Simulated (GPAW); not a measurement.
# Cost against accuracy in the optics of RbBr, part 2 of 2

Aim: to see which settings the spectrum of RbBr depends on, and what each costs. The cell comes from an older database entry, whose edges can differ from later determinations, mostly by under a per cent.

GPAW 26.7.0; DFT, PBE, plane-wave PAW (GPAW data sets), scalar-relativistic, RPA, optical limit.

So far, electronic dielectric constant ε∞, mean over x, y and z (by symmetry where fewer were run): step 4 (dielectric function, RPA) 2.35.

The database entry behind the starting cell differs from later determinations by our own check (about 0.5 % short), so it need not match the best structure at ambient conditions.

### 8. Scissors of 1.6 eV

Input file df.py:

```python
from gpaw.response.df import DielectricFunction

df = DielectricFunction('full.gpw', frequencies={'type': 'nonlinear', 'domega0': 0.03, 'omega2': 8},
                        ecut=50,
                        eta=0.15,
                        nbands=66,
                        eshift=1.6,
                        txt='df.txt')
for direction in ['x']:
    df.get_dielectric_function(xc='RPA', direction=direction, filename=f'df_{direction}.csv')
```

Run with:

```console
$ OMP_NUM_THREADS=1 python df.py
```

Numbers of over 12 decimals in the logs are rounded to 6 here.

The program printed:

```text
Using integrator: PointIntegrator
NonLinearFrequencyDescriptor(from 0.000 to 73.623 eV, 511 points)
Nonperiodic BCs:  [False False False]
Using integrator: PointIntegrator
NonLinearFrequencyDescriptor(from 0.000 to 73.623 eV, 511 points)
Nonperiodic BCs:  [False False False]

Calculating chi0 body with:
    Ground state adapter containing:
    Number of spins: 1
    Number of kpoints: 729
    Number of irreducible kpoints: 35
    Number of completely occupied states: 8
    Number of partially occupied states: 8

    Linear response parametrization:
    q_c: [0.0, 0.0, 0.0]
[...]
Calculating chi0 optical extensions with:
    Ground state adapter containing:
    Number of spins: 1
    Number of kpoints: 729
    Number of irreducible kpoints: 35
    Number of completely occupied states: 8
    Number of partially occupied states: 8

    Linear response parametrization:
    Number of frequency points: 511
    Planewave cutoff: 50.0
    Number of bands: 66
    Number of planewaves: 59
    Broadening (eta): 0.15
Integrating chi0 head and wings.

Symmetries of q_c:
    Direct symmetries (Uq -> q): 48
    Indirect symmetries (TUq -> q): 0
In total 48 allowed symmetries.

35 groups of equivalent kpoints. 95.198903% reduction.

Integral kind: spectral function wings
```

Elapsed: 14 s, on 1 thread of Arm Neoverse V1, shared host; peak memory 0.3 GiB.

Read-outs, printed or worked out from the files:

- electronic dielectric constant ε∞, mean over x, y and z (by symmetry where fewer were run): 2.177
- main peak of Im epsilon, first axis: 8.848 eV

The runs together. Im ε against photon energy; read off at these points:

| photon energy (eV) | base run | scissors of 1.6 eV |
| --- | --- | --- |
| 0.00 | 0 | 0 |
| 0.50 | 0.00268 | 0.00150 |
| 1.00 | 0.00553 | 0.00305 |
| 1.50 | 0.00878 | 0.00473 |
| 2.00 | 0.0127 | 0.00660 |
| 2.50 | 0.0179 | 0.00879 |
| 3.00 | 0.0254 | 0.0114 |
| 3.50 | 0.0383 | 0.0148 |
| 4.00 | 0.0700 | 0.0194 |
| 4.50 | 0.230 | 0.0260 |
| 5.00 | 0.428 | 0.0372 |
| 5.50 | 0.809 | 0.0621 |
| 6.00 | 1.26 | 0.188 |
| 6.50 | 1.46 | 0.454 |
| 7.00 | 2.11 | 0.850 |
| 7.27 | 2.81 | 0.715 |
| 7.50 | 2.07 | 1.01 |
| 8.00 | 1.28 | 1.44 |
| 8.50 | 1.20 | 2.09 |
| 8.83 | 1.56 | 2.82 |
| 9.00 | 1.98 | 2.33 |
| 9.50 | 2.37 | 1.43 |
| 9.82 | 2.71 | 1.26 |
| 10.00 | 2.41 | 1.18 |
| 10.50 | 1.83 | 1.78 |
| 11.00 | 1.21 | 2.47 |
| 11.50 | 0.934 | 2.67 |
| 12.00 | 0.760 | 2.09 |
| 12.50 | 0.806 | 1.40 |
| 13.00 | 0.571 | 0.968 |
| 13.50 | 0.347 | 0.845 |

ε∞ goes from 2.35 to 2.18 and the main peak goes from 7.25 to 8.85 eV, at about the same cost with the bands' step included (this step alone took 14 s, against 15 s).

The most distinct maxima of the Im ε (base run) lie at 7.27 and 9.82 eV, the highest at 7.27 eV. 

### 9. Scissors of 2 eV

df.py, as its differences from that of step 8:

```diff
@@ -6,3 +6,3 @@
                         nbands=66,
-                        eshift=1.6,
+                        eshift=2.0,
                         txt='df.txt')
```

Run with:

```console
$ OMP_NUM_THREADS=1 python df.py
```

The program printed:

```text
Using integrator: PointIntegrator
NonLinearFrequencyDescriptor(from 0.000 to 73.623 eV, 511 points)
Nonperiodic BCs:  [False False False]
Using integrator: PointIntegrator
NonLinearFrequencyDescriptor(from 0.000 to 73.623 eV, 511 points)
Nonperiodic BCs:  [False False False]

Calculating chi0 body with:
    Ground state adapter containing:
    Number of spins: 1
    Number of kpoints: 729
    Number of irreducible kpoints: 35
    Number of completely occupied states: 8
    Number of partially occupied states: 8

    Linear response parametrization:
    q_c: [0.0, 0.0, 0.0]
[...]
Calculating chi0 optical extensions with:
    Ground state adapter containing:
    Number of spins: 1
    Number of kpoints: 729
    Number of irreducible kpoints: 35
    Number of completely occupied states: 8
    Number of partially occupied states: 8

    Linear response parametrization:
    Number of frequency points: 511
    Planewave cutoff: 50.0
    Number of bands: 66
    Number of planewaves: 59
    Broadening (eta): 0.15
Integrating chi0 head and wings.

Symmetries of q_c:
    Direct symmetries (Uq -> q): 48
    Indirect symmetries (TUq -> q): 0
In total 48 allowed symmetries.

35 groups of equivalent kpoints. 95.198903% reduction.

Integral kind: spectral function wings
```

The job ended after 14 s (1 thread; peak memory 0.3 GiB).

Read-outs, printed or worked out from the files:

```
electronic dielectric constant ε∞, mean over x, y and z (by symmetry where fewer were run) : 2.141
main peak of Im epsilon, first axis                                                        : 9.251 eV
```

The runs together. Im ε against photon energy; read off at these points:

| photon energy (eV) | base run | scissors of 2 eV |
| --- | --- | --- |
| 0.00 | 0 | 0 |
| 0.50 | 0.00268 | 0.00132 |
| 1.00 | 0.00553 | 0.00269 |
| 1.50 | 0.00878 | 0.00415 |
| 2.00 | 0.0127 | 0.00577 |
| 2.50 | 0.0179 | 0.00762 |
| 3.00 | 0.0254 | 0.00981 |
| 3.50 | 0.0383 | 0.0125 |
| 4.00 | 0.0700 | 0.0160 |
| 4.50 | 0.230 | 0.0209 |
| 5.00 | 0.428 | 0.0282 |
| 5.50 | 0.809 | 0.0408 |
| 6.00 | 1.26 | 0.0725 |
| 6.50 | 1.46 | 0.232 |
| 7.00 | 2.11 | 0.431 |
| 7.27 | 2.81 | 0.695 |
| 7.50 | 2.07 | 0.814 |
| 8.00 | 1.28 | 1.27 |
| 8.50 | 1.20 | 1.47 |
| 9.00 | 1.98 | 2.13 |
| 9.22 | 2.25 | 2.81 |
| 9.50 | 2.37 | 2.11 |
| 9.82 | 2.71 | 1.65 |
| 10.00 | 2.41 | 1.30 |
| 10.50 | 1.83 | 1.21 |
| 11.00 | 1.21 | 1.99 |
| 11.50 | 0.934 | 2.40 |
| 11.87 | 0.850 | 2.73 |
| 12.00 | 0.760 | 2.45 |
| 12.50 | 0.806 | 1.87 |
| 13.00 | 0.571 | 1.24 |
| 13.50 | 0.347 | 0.952 |

ε∞ goes from 2.35 to 2.14 and the main peak goes from 7.25 to 9.25 eV, at about the same cost with the bands' step included (this step alone took 14 s, against 15 s).

The most distinct maxima of the Im ε (base run) lie at 7.27 and 9.82 eV, the highest at 7.27 eV. 

### 10. Runs side by side

Times include the step that made the bands; memory is that of the last step alone.

Times are for 1 thread of Arm Neoverse V1, shared host. Results by setting:

| no. | run | main peak of Im epsilon, first axis (eV) | electronic dielectric constant ε∞, mean over x, y and z (by symmetry where fewer were run) | time | memory (GiB) |
| --- | --- | --- | --- | --- | --- |
| 1 | dielectric function, RPA | 7.251 | 2.354 | 3 min | 0.3 |
| 2 | scissors of 0.4 eV | 7.651 | 2.304 | 3 min | 0.3 |
| 3 | scissors of 0.8 eV | 8.049 | 2.258 | 3 min | 0.3 |
| 4 | scissors of 1.2 eV | 8.449 | 2.216 | 3 min | 0.3 |
| 5 | scissors of 1.6 eV | 8.848 | 2.177 | 3 min | 0.3 |
| 6 | scissors of 2 eV | 9.251 | 2.141 | 3 min | 0.3 |

### 11. Results

```
electronic dielectric constant ε∞, mean over x, y and z (by symmetry where fewer were run) (RPA) : 2.35
main peak of Im epsilon, first axis                                                              : 7.25 eV
centre of weight of the strongest loss peak in the window, first axis                            : 11.7 eV
```

What this shows: ε∞ moves most in “scissors of 2 eV” (-9 %), “scissors of 1.6 eV” (-8 %) and “scissors of 1.2 eV” (-6 %). On the mesh the gap is 4.37 eV and the least direct gap 4.37 eV. Excitons and phonon-assisted transitions are missing; PBE gaps are as a rule too small, which pulls the onset down and ε∞ up. The sum runs over mesh points, so small or evenly spaced maxima can still be ripples of the mesh.

[Machine, clock and banner lines and Python warnings are left out of the logs.]

[Logs are printed without paths, hosts, clocks, repeated set-up lines and the standing remarks that a program may print on its own settings, such as how far it seeks lower states.]

[Hosts, paths, dates, database ids (printed as entryN), source tags and the programs' standing remarks are cut or masked in the printed files.]
